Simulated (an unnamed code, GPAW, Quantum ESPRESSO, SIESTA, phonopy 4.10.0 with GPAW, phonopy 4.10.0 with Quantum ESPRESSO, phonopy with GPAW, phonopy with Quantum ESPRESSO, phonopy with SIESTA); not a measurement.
# BiTeBr (P3m1): zone-centre modes from displaced atoms

Wanted: relaxed cell and Γ modes of BiTeBr (P3m1), from more than one program.

Method: DFT LDA, scalar-relativistic, plane waves, JTH PAW pseudopotentials (first level), in Quantum ESPRESSO 7.5.

**1. Set-up**

It takes space group P3m1 (No. 156, trigonal). Conventional cell: a = 4.310 Å, b = 4.310 Å, c = 6.808 Å, α = 90.00°, β = 90.00°, γ = 120.00°. Bi has 3 Te at 3.03 Å and 3 Br at 3.11 Å nearest. Nearest to Te lie 3 Bi at 3.03 Å. Br has 3 Bi at 3.11 Å nearest. Farther neighbours and most contacts between anions are not listed.

As a file:

```cif
data_structure
_symmetry_space_group_name_H-M 'P3m1'
_symmetry_Int_Tables_number 156
_cell_length_a 4.3096
_cell_length_b 4.3096
_cell_length_c 6.8078
_cell_angle_alpha 90.000
_cell_angle_beta 90.000
_cell_angle_gamma 120.000
_cell_volume 109.50
loop_
_atom_site_label
_atom_site_type_symbol
_atom_site_symmetry_multiplicity
_atom_site_Wyckoff_symbol
_atom_site_fract_x
_atom_site_fract_y
_atom_site_fract_z
_atom_site_occupancy
Bi1 Bi 1 a 0.00000 0.00000 0.00615 1
Te1 Te 1 b 0.33333 0.66667 0.26093 1
Br1 Br 1 c 0.66667 0.33333 0.73292 1
```

**2. A first look**

A cheap run with smearing and empty bands tells whether the crystal has a gap, which sets the smearing width and the k meshes later on.

This step: DFT LDA, scalar-relativistic, plane waves, PAW; PAW set soft_1 (unnamed code).

File input.yaml:

```yaml
crystal:
  lattice:
    - [4.3096251506, 0.0, 0.0]
    - [-2.1548125753, 3.7322448612, 0.0]
    - [0.0, 0.0, 6.80777322]
  atoms:
    - { symbol: Bi, position: [0.0, 0.0, 0.00614795] }
    - { symbol: Te, position: [0.33333333, 0.66666667, 0.26093199] }
    - { symbol: Br, position: [0.66666667, 0.33333333, 0.73292006] }
kpoints:
  mp_grid: { grid: [6, 6, 4] }
hamiltonian:
  xc: lda
  pseudopotentials: { kind: paw, paw: { folder: soft_1 }, xc_functional: pbe }
scf:
  occupations: { method: gaussian, width: 0.1 }
output:
  forces: true
  stress: true
  eigenvalues: true
```

Command:

```sh
$ dft run input.yaml --threads 4 --pin off --max-ram 9216MiB --backend cpu --events-out ev --progress --plain --runs-dir out
```

Numbers of over 12 decimals in the logs are rounded to 6 here.

What it wrote:

```text
Engine: dft, aarch64-unknown-linux-gnu
Pseudopotentials: kind: paw
Pseudopotential: Bi, paw, valence charge 15, recommended cutoff 420 eV (normal), soft_1/Bi.paw
Pseudopotential: Te, paw, valence charge 16, recommended cutoff 420 eV (normal), soft_1/Te.paw
Pseudopotential: Br, paw, valence charge 7, recommended cutoff 420 eV (normal), soft_1/Br.paw
Functional definition: SPW92
  exchange = slater_x
  correlation = pw_c
Crystal: 3 atoms, lattice volume = 109.500 Å³
Basis set: ecut = 420 eV, 2153 PW (Γ)
Bands: 23, of which v1, the nominal top of the filled ones, is band 19 counted from 1 (18 counted from 0)
Symmetry: 6 space group operations
Space group: P3m1 (ITA 156), of the structure as read, at distance tolerance 4.8e-5 Å
k-points: 24 of 144 (time reversal used)
Non-local potential: Bi, projectors of the file, l = 0: 2, l = 1: 2, l = 2: 2, l = 3: 1
[...]
E_ewald      = -2900.988489
  E_core_change = 0.880332  (= ΣΔE_core)
  E_smearing   = -0.000000  (= −TS)
  E_closure    = 0.000000  (closes the sum)
  Σ components = -21610.261037   (vs F -21610.261037, Δ=0.00e0)
--- Forces (eV/Å), atoms counted from 1 ---
  atom   1  Bi     0.00000000    -0.00000000     0.01226416
  atom   2  Te    -0.00000000    -0.00000000    -0.18281201
  atom   3  Br     0.00000000     0.00000000     0.17054069
  max |Σ_I F_I| component: 7.16e-6 eV/Å
--- Stress (GPa, compression-positive) ---
       -2.206752       0.000000       0.000000
       -0.000000      -2.206752      -0.000000
        0.000000      -0.000000      -2.317668
  P = ⅓ Tr σ = -2.2437 GPa (-22.437 kbar)
--- Band table (eV; the first three rows and the last of 24) ---
  k-point 0: bands = [... 15 lower, 3.5839, 4.5675, 4.7788, 4.7788, 6.8581, 7.7061, 7.7061, 11.4435]
  k-point 1: bands = [... 15 lower, 3.5733, 4.8231, 4.8231, 4.9371, 6.6711, 7.6155, 7.6155, 11.5817]
  k-point 2: bands = [... 15 lower, 3.5630, 4.8686, 4.8686, 5.2815, 6.4360, 7.5257, 7.5257, 11.4762]
  k-point 23: bands = [... 15 lower, 1.9145, 4.1323, 4.5325, 4.8498, 7.5294, 8.3812, 8.7867, 12.3554]
[key lines of the parts left out:]
SCF converged after 9 iterations
Free energy (F): -21610.261037 eV
Fermi energy:    5.858758 eV
```

It took 2.4 s on 4 threads of Arm Neoverse V1, shared host; peak memory 0.36 GiB.

Numbers from this step:

```
pressure          : -2.244 GPa
gap on the k-mesh : 1.155 eV
volume per atom   : 36.50 Å³
```

A gap of 1.2 eV opens on this mesh, so the crystal is taken as an insulator; the start stands at -2.2 GPa.

**3. The level's own cell, Quantum ESPRESSO LDA**

A level has its own equilibrium cell, which is sought here; levels that aren't relaxed below take the first one's cell. Plane waves with JTH PAW potentials: the basis doesn't move with the atoms and converges with the cutoff.

This step: DFT LDA, scalar-relativistic, plane waves, JTH PAW pseudopotentials (Quantum ESPRESSO 7.5).

File relax.py:

```python
import os
import numpy as np
from ase.io import read, write
from ase.calculators.espresso import Espresso, EspressoProfile
from ase.constraints import FixSymmetry
from ase.optimize import BFGS
from ase.filters import FrechetCellFilter

def calculator(label):
    return Espresso(profile=EspressoProfile(command='mpirun -n 4 pw.x -nk 4', pseudo_dir=os.path.abspath('pseudo')), directory=label,
                    pseudopotentials={'Bi': 'Bi.upf', 'Te': 'Te.upf', 'Br': 'Br.upf'}, kpts=(9, 9, 4),
                    input_data=dict(ecutwfc=54.0, ecutrho=270.0, occupations='smearing', smearing='gaussian', degauss=0.002, conv_thr=1e-10,
                                    mixing_beta=0.7, electron_maxstep=200, tprnfor=True, tstress=True, disk_io='none'))

atoms = read('POSCAR')
atoms.set_constraint(FixSymmetry(atoms, symprec=1e-3))
atoms.calc = calculator('relax')
opt = BFGS(FrechetCellFilter(atoms), trajectory='relax.traj')
if not opt.run(fmax=0.002, steps=80):
    raise RuntimeError('relaxation not converged')
print('cell', atoms.cell.cellpar().round(4), 'volume per atom', round(atoms.get_volume() / len(atoms), 4))
```

File POSCAR:

```
Bi Te Br
 1.0000000000000000
     4.3096251505999996    0.0000000000000000    0.0000000000000000
    -2.1548125752999998    3.7322448611999999    0.0000000000000000
     0.0000000000000000    0.0000000000000000    6.8077732199999996
 Bi  Te  Br 
   1   1   1
Direct
  0.0000000000000000  0.0000000000000000  0.0061479500000000
  0.3333333299999999  0.6666666699999999  0.2609319900000000
  0.6666666700000000  0.3333333299999999  0.7329200600000000
```

Command:

```sh
$ python relax.py
```

What it wrote:

```text
[banners, grids, parts of the stress and lines that vanish by symmetry left out]
[clock times left out]
Step          Energy          fmax
BFGS:    0   -19491.855011        0.563149
BFGS:    1   -19491.867301        0.478662
BFGS:    2   -19491.895415        0.339664
BFGS:    3   -19491.897547        0.292053
[...]
BFGS:   14   -19491.932538        0.024917
BFGS:   15   -19491.932551        0.001929
cell [  4.2209   4.2209   6.2909  90.      90.     120.    ] volume per atom 32.3539
```

Hardware: 4 MPI ranks.

The steps of the relaxation:

```csv
step,energy less that of the first step (eV),largest force (eV/Å),volume (Å³)
1,0.0000,0.1861,109.50
2,-0.0123,0.1408,108.63
3,-0.0404,0.3457,103.91
4,-0.0425,0.2973,103.88
5,-0.0506,0.2181,102.47
6,-0.0518,0.2334,102.02
7,-0.0592,0.3182,99.11
8,-0.0641,0.2435,97.61
9,-0.0690,0.0511,97.11
10,-0.0705,0.0400,97.44
11,-0.0713,0.0732,97.56
12,-0.0734,0.1270,97.71
13,-0.0757,0.1374,97.63
14,-0.0772,0.0884,97.34
15,-0.0775,0.0270,97.13
16,-0.0775,0.0021,97.06
```

```csv
"conventional cell, symmetrised",before,after,change
a (Å),4.310,4.221,-2.1 %
b (Å),4.310,4.221,-2.1 %
c (Å),6.808,6.291,-7.6 %
volume (Å³/atom),36.50,32.35,-11.4 %
```

The atoms that moved most (Å, as changes of fractional coordinates times the final cell):

```csv
atom,dx,dy,dz,length
Br3,0.000,0.000,-0.135,0.135
Te2,0.000,0.000,0.133,0.133
```

The relaxed structure:

```xyz
3
Lattice="4.2209 0.0000 0.0000 -2.1104 3.6554 0.0000 0.0000 0.0000 6.2909" Properties=species:S:1:pos:R:3 pbc="T T T"
Bi    0.0000    0.0000    0.0407
Te    0.0000    2.4369    1.7740
Br    2.1104    1.2185    4.4762
```

Worked out from the results:

```
volume per atom : 32.35 Å³
```

The cutoff is raised for this step, since the stress converges more slowly than the forces and a low one would shrink the cell.

**4. Forces on displaced atoms, Quantum ESPRESSO LDA (own cell)**

At the zone centre all cells move alike, so single atoms of the unit cell are moved, by 0.02 Å along the few directions that symmetry leaves unlike.

File forces.py:

```python
import os
import numpy as np
from ase.io import read, write
from ase.calculators.espresso import Espresso, EspressoProfile
from glob import glob

def calculator(label):
    return Espresso(profile=EspressoProfile(command='mpirun -n 4 pw.x -nk 4', pseudo_dir=os.path.abspath('pseudo')), directory=label,
                    pseudopotentials={'Bi': 'Bi.upf', 'Te': 'Te.upf', 'Br': 'Br.upf'}, kpts=(9, 9, 4),
                    input_data=dict(ecutwfc=40.0, ecutrho=200.0, occupations='smearing', smearing='gaussian', degauss=0.002, conv_thr=1e-10,
                                    mixing_beta=0.7, electron_maxstep=200, tprnfor=True, tstress=False, disk_io='none'))

forces = []
for name in sorted(glob('POSCAR-*')):
    atoms = read(name, format='vasp')
    atoms.calc = calculator(name.replace('POSCAR', 'disp'))
    forces.append(atoms.get_forces())
    print(name, 'energy', round(atoms.get_potential_energy(), 6), 'eV  largest force', round(float(abs(forces[-1]).max()), 5), 'eV/A', flush=True)
np.save('forces.npy', np.array(forces))
```

File POSCAR:

```
Bi Te Br
 1.0000000000000000
     4.2208784957925269    0.0000000000000000    0.0000000000000000
    -2.1104392728962629    3.6553879892100207    0.0000000000000000
     0.0000000000000000    0.0000000000000000    6.2908891999999996
 Bi  Te  Br 
   1   1   1
Direct
  0.0000000000000000  0.0000000000000000  0.0064736000000000
  0.3333333333333333  0.6666666666666666  0.2819955000000000
  0.6666666666666666  0.3333333333333333  0.7115309000000001
```

File displace.py:

```python
import phonopy
from phonopy.interface.calculator import read_crystal_structure, write_supercells_with_displacements

cell, info = read_crystal_structure('POSCAR', interface_mode='vasp')
ph = phonopy.Phonopy(cell, supercell_matrix=[1, 1, 1], primitive_matrix='P')
ph.generate_displacements(distance=0.02)
write_supercells_with_displacements('vasp', ph.supercell, ph.supercells_with_displacements)
ph.save('phonopy_disp.yaml')
print(len(ph.supercells_with_displacements), 'displaced supercells of', len(ph.supercell), 'atoms')
```

Command:

```sh
$ python displace.py
$ python forces.py
```

What it wrote:

```text
POSCAR-001 energy -19491.905214 eV  largest force 0.15978 eV/A
POSCAR-002 energy -19491.905317 eV  largest force 0.15369 eV/A
POSCAR-003 energy -19491.905506 eV  largest force 0.12328 eV/A
POSCAR-004 energy -19491.905399 eV  largest force 0.13035 eV/A
POSCAR-005 energy -19491.906262 eV  largest force 0.05099 eV/A
POSCAR-006 energy -19491.906274 eV  largest force 0.0488 eV/A
```

The largest force components lie between 0.049 and 0.16 eV/Å. The forces are taken at 40 Ry, well under the cutoff of the relaxation, so they carry a larger basis error.

**5. Force constants by phonopy, Quantum ESPRESSO LDA (own cell)**

Forces over shifts give the constants, symmetry fills in the rest, and the drift of the forces is removed so that the acoustic modes vanish at Γ.

File phonons.py:

```python
import numpy as np
import phonopy

ph = phonopy.load('phonopy_disp.yaml', produce_fc=False, is_nac=False)
f = np.load('forces.npy')
ph.forces = f - f.mean(axis=1, keepdims=True)
ph.produce_force_constants()
ph.symmetrize_force_constants()
ph.run_qpoints([[0, 0, 0]])
print('THz', np.round(ph.qpoints.frequencies[0], 3))
ph.set_irreps([0, 0, 0], degeneracy_tolerance=0.05)
ph.show_irreps()
```

Command:

```sh
$ python phonons.py
```

What it wrote:

```text
THz [-0.    -0.     0.     2.351  2.351  3.332  3.546  3.546  4.874]

-------------------------------
  Irreducible representations
-------------------------------
q-point: [0. 0. 0.]
Point group: 3m
Point group at q-point: 3m

Original rotation matrices:

     1         2         3         4         5         6
 --------  --------  --------  --------  --------  --------
  1  0  0   0 -1  0  -1  1  0   0 -1  0  -1  1  0   1  0  0
  0  1  0   1 -1  0  -1  0  0  -1  0  0   0  1  0   1 -1  0
  0  0  1   0  0  1   0  0  1   0  0  1   0  0  1   0  0  1

Transformation matrix:

 1.000  0.000  0.000
 0.000  1.000  0.000
 0.000  0.000  1.000

Rotation matrices after transformation matrix:

     E        C3        C3        sgv       sgv       sgv
 --------  --------  --------  --------  --------  --------
  1  0  0   0 -1  0  -1  1  0   0 -1  0  -1  1  0   1  0  0
  0  1  0   1 -1  0  -1  0  0  -1  0  0   0  1  0   1 -1  0
  0  0  1   0  0  1   0  0  1   0  0  1   0  0  1   0  0  1

Character table:

  1 (  -0.000): Not found. Try adjusting tolerance value in IRREPS.
    ( 3,   0.0) ( 0,   0.0) ( 0,   0.0) ( 1,   0.0) ( 1,   0.0) ( 1,   0.0)

  4 (   2.351): E
    ( 2,   0.0) ( 1, 180.0) ( 1, 180.0) ( 0,   0.0) ( 0,   0.0) ( 0,   0.0)

  6 (   3.332): A1
    ( 1,   0.0) ( 1,   0.0) ( 1,   0.0) ( 1,   0.0) ( 1,   0.0) ( 1,   0.0)

  7 (   3.546): E
    ( 2,   0.0) ( 1, 180.0) ( 1, 180.0) ( 0,   0.0) ( 0,   0.0) ( 0,   0.0)

  9 (   4.874): A1
    ( 1,   0.0) ( 1,   0.0) ( 1,   0.0) ( 1,   0.0) ( 1,   0.0) ( 1,   0.0)
```

Numbers from this step:

```yaml
highest_optical_zone_centre_mode_no_lo_to_term: 162.6 cm⁻¹
lowest_optical_zone_centre_mode: 78.41 cm⁻¹
```

No LO-TO term; unit eigenvectors of the mass-weighted matrix. Modes at Γ, with each element's share of the kinetic energy:

```csv
mode,frequency (cm⁻¹),Bi %,Te %,Br %
1,0.0,50,31,19
2,0.0,50,31,19
3,0.0,50,31,19
4,78.4,30,0,70
5,78.4,30,0,70
6,111.1,6,15,79
7,118.3,20,69,11
8,118.3,20,69,11
9,162.6,44,55,2
```

Displacements in mode 4 (78.4 cm⁻¹), the largest set to 1:
```
Bi1  0.08 -0.40  0.00
Te2 -0.01  0.03  0.00
Br3 -0.21  1.00  0.00
```

Displacements in mode 7 (118.3 cm⁻¹), the largest set to 1:
```
Bi1 -0.42 -0.26  0.00
Te2  1.00  0.61  0.00
Br3 -0.50 -0.30  0.00
```

The lowest optical mode at Γ lies at 78 cm⁻¹.

**6. Relaxing the cell, GPAW LDA**

A level has its own equilibrium cell, which is sought here; levels that aren't relaxed below take the first one's cell. Plane waves don't move with the atoms and converge with the cutoff; the PAW setups add fixed atomic parts.

This step: DFT LDA, scalar-relativistic, plane waves, GPAW PAW setups (GPAW 26.7.0).

File relax.py:

```python
import os
import numpy as np
from ase.io import read, write
from gpaw import GPAW, PW, FermiDirac
from ase.constraints import FixSymmetry
from ase.optimize import BFGS
from ase.filters import FrechetCellFilter

def calculator(label):
    return GPAW(mode=PW(650), xc='LDA', kpts={'size': (9, 9, 4), 'gamma': True}, occupations=FermiDirac(0.01),
                convergence={'forces': 1e-4, 'density': 1e-7}, maxiter=200, txt=label + '.txt')

atoms = read('POSCAR')
atoms.set_constraint(FixSymmetry(atoms, symprec=1e-3))
atoms.calc = calculator('relax')
opt = BFGS(FrechetCellFilter(atoms), trajectory='relax.traj')
if not opt.run(fmax=0.002, steps=80):
    raise RuntimeError('relaxation not converged')
print('cell', atoms.cell.cellpar().round(4), 'volume per atom', round(atoms.get_volume() / len(atoms), 4))
```

POSCAR is that of step 4.

Command:

```sh
$ mpirun -n 4 gpaw python relax.py
```

What it wrote:

```text
[clock times left out]
Step          Energy          fmax
BFGS:    0      -12.762544        0.029933
BFGS:    1      -12.762577        0.024097
BFGS:    2      -12.762698        0.015219
BFGS:    3      -12.762707        0.013349
BFGS:    4      -12.762766        0.014021
BFGS:    5      -12.762781        0.012537
[...]
BFGS:   12      -12.762847        0.003862
BFGS:   13      -12.762849        0.003385
BFGS:   14      -12.762852        0.001401
cell [  4.222    4.222    6.3174  90.      90.     120.    ] volume per atom 32.5067
cell [  4.222    4.222    6.3174  90.      90.     120.    ] volume per atom 32.5067
cell [  4.222    4.222    6.3174  90.      90.     120.    ] volume per atom 32.5067
cell [  4.222    4.222    6.3174  90.      90.     120.    ] volume per atom 32.5067
```

Step by step:

```csv
step,energy less that of the first step (eV),largest force (eV/Å),volume (Å³)
1,0.0000,0.0299,97.06
2,0.0000,0.0241,97.08
3,-0.0002,0.0121,97.24
4,-0.0002,0.0125,97.27
5,-0.0002,0.0140,97.43
6,-0.0002,0.0125,97.47
7,-0.0003,0.0145,97.52
8,-0.0003,0.0112,97.55
9,-0.0003,0.0060,97.55
10,-0.0003,0.0028,97.54
11,-0.0003,0.0024,97.53
12,-0.0003,0.0034,97.53
13,-0.0003,0.0038,97.52
14,-0.0003,0.0034,97.51
15,-0.0003,0.0014,97.52
```

```csv
"conventional cell, symmetrised",before,after,change
a (Å),4.221,4.222,+0.0 %
b (Å),4.221,4.222,+0.0 %
c (Å),6.291,6.317,+0.4 %
volume (Å³/atom),32.35,32.51,+0.5 %
```

Final coordinates:

```
Bi Te Br
1.0
     4.22196    0.00000    0.00000
    -2.11098    3.65632    0.00000
     0.00000    0.00000    6.31736
Bi Te Br
1 1 1
Direct
  0.00000 0.00000 0.00671
  0.33333 0.66667 0.28067
  0.66667 0.33333 0.71262
```

Worked out from the results:

| Item | Value |
| --- | --- |
| volume per atom | 32.51 Å³ |

Its volume is 0.5 % above that of the first level. The cutoff is raised for this step, since the stress converges more slowly than the forces and a low one would shrink the cell.

**7. Displaced cells, GPAW LDA (own cell)**

File forces.py:

```python
import os
import numpy as np
from ase.io import read, write
from gpaw import GPAW, PW, FermiDirac
from glob import glob
from ase.parallel import parprint, world

def calculator(label):
    return GPAW(mode=PW(600), xc='LDA', kpts={'size': (9, 9, 4), 'gamma': True}, occupations=FermiDirac(0.01),
                convergence={'forces': 1e-4, 'density': 1e-7}, maxiter=200, txt=label + '.txt')

forces = []
for name in sorted(glob('POSCAR-*')):
    atoms = read(name, format='vasp')
    atoms.calc = calculator(name.replace('POSCAR', 'disp'))
    forces.append(atoms.get_forces())
    parprint(name, 'energy', round(atoms.get_potential_energy(), 6), 'eV  largest force', round(float(abs(forces[-1]).max()), 5), 'eV/A', flush=True)
if world.rank == 0:
    np.save('forces.npy', np.array(forces))
```

File POSCAR:

```
Bi Te Br
 1.0000000000000000
     4.2219550094484939    0.0000000000000000    0.0000000000000000
    -2.1109775047242461    3.6563202918173641    0.0000000000000000
     0.0000000000000000    0.0000000000000000    6.3173640999999998
 Bi  Te  Br 
   1   1   1
Direct
  0.0000000000000000  0.0000000000000000  0.0067128000000000
  0.3333333333333333  0.6666666666666666  0.2806679000000000
  0.6666666666666666  0.3333333333333333  0.7126190999999999
```

displace.py is that of step 4.

Command:

```sh
$ python displace.py
$ mpirun -n 4 gpaw python forces.py
```

What it wrote:

```text
POSCAR-001 energy -12.759894 eV  largest force 0.15793 eV/A
POSCAR-002 energy -12.75996 eV  largest force 0.15354 eV/A
POSCAR-003 energy -12.760151 eV  largest force 0.12283 eV/A
POSCAR-004 energy -12.760093 eV  largest force 0.12713 eV/A
POSCAR-005 energy -12.760918 eV  largest force 0.05031 eV/A
POSCAR-006 energy -12.760918 eV  largest force 0.04924 eV/A
```

Numbers from this step:

- net force left over, by displaced cell: 0, 0, 0, 0, 0, 0 eV/Å

The largest force components lie between 0.049 and 0.16 eV/Å.

**8. Force constants by phonopy, GPAW LDA (own cell)**

phonons.py is that of step 5.

Command:

```sh
$ python phonons.py
```

What it wrote:

```text
THz [-0.     0.     0.     2.333  2.333  3.32   3.513  3.513  4.846]

-------------------------------
  Irreducible representations
-------------------------------
q-point: [0. 0. 0.]
Point group: 3m
Point group at q-point: 3m

Original rotation matrices:

     1         2         3         4         5         6
 --------  --------  --------  --------  --------  --------
  1  0  0   0 -1  0  -1  1  0   0 -1  0  -1  1  0   1  0  0
  0  1  0   1 -1  0  -1  0  0  -1  0  0   0  1  0   1 -1  0
  0  0  1   0  0  1   0  0  1   0  0  1   0  0  1   0  0  1

Transformation matrix:

 1.000  0.000  0.000
 0.000  1.000  0.000
 0.000  0.000  1.000

Rotation matrices after transformation matrix:

     E        C3        C3        sgv       sgv       sgv
 --------  --------  --------  --------  --------  --------
  1  0  0   0 -1  0  -1  1  0   0 -1  0  -1  1  0   1  0  0
  0  1  0   1 -1  0  -1  0  0  -1  0  0   0  1  0   1 -1  0
  0  0  1   0  0  1   0  0  1   0  0  1   0  0  1   0  0  1

Character table:

  1 (   0.000): Not found. Try adjusting tolerance value in IRREPS.
    ( 3,   0.0) ( 0,   0.0) ( 0,   0.0) ( 1,   0.0) ( 1,   0.0) ( 1,   0.0)

  4 (   2.333): E
    ( 2,   0.0) ( 1, 180.0) ( 1, 180.0) ( 0,   0.0) ( 0,   0.0) ( 0,   0.0)

  6 (   3.320): A1
    ( 1,   0.0) ( 1,   0.0) ( 1,   0.0) ( 1,   0.0) ( 1,   0.0) ( 1,   0.0)

  7 (   3.513): E
    ( 2,   0.0) ( 1, 180.0) ( 1, 180.0) ( 0,   0.0) ( 0,   0.0) ( 0,   0.0)

  9 (   4.846): A1
    ( 1,   0.0) ( 1,   0.0) ( 1,   0.0) ( 1,   0.0) ( 1,   0.0) ( 1,   0.0)
```

Worked out from the results:

| Property | Result |
| --- | --- |
| highest optical zone-centre mode (no LO-TO term) | 161.6 cm⁻¹ |
| lowest optical zone-centre mode | 77.83 cm⁻¹ |

No LO-TO term; unit eigenvectors of the mass-weighted matrix. Modes at Γ, with each element's share of the kinetic energy:

```csv
mode,frequency (cm⁻¹),Bi %,Te %,Br %
1,0.0,50,31,19
2,0.0,50,31,19
3,0.0,50,31,19
4,77.8,30,0,70
5,77.8,30,0,70
6,110.8,6,15,79
7,117.2,20,69,11
8,117.2,20,69,11
9,161.6,44,54,2
```

The highest optical mode goes from 162.6 cm⁻¹ in the first level to 161.6 cm⁻¹, in a cell 0.5 % larger.

[end of part 1 of 2]

[Host names and launcher messages were left out of these logs when they were recorded.]

[Logs are printed without paths, hosts, clocks, repeated set-up lines and the standing remarks that a program may print on its own settings, such as how far it seeks lower states.]

[Hosts, paths, dates, database ids (printed as entryN), source tags and the programs' standing remarks are cut or masked in the printed files.]
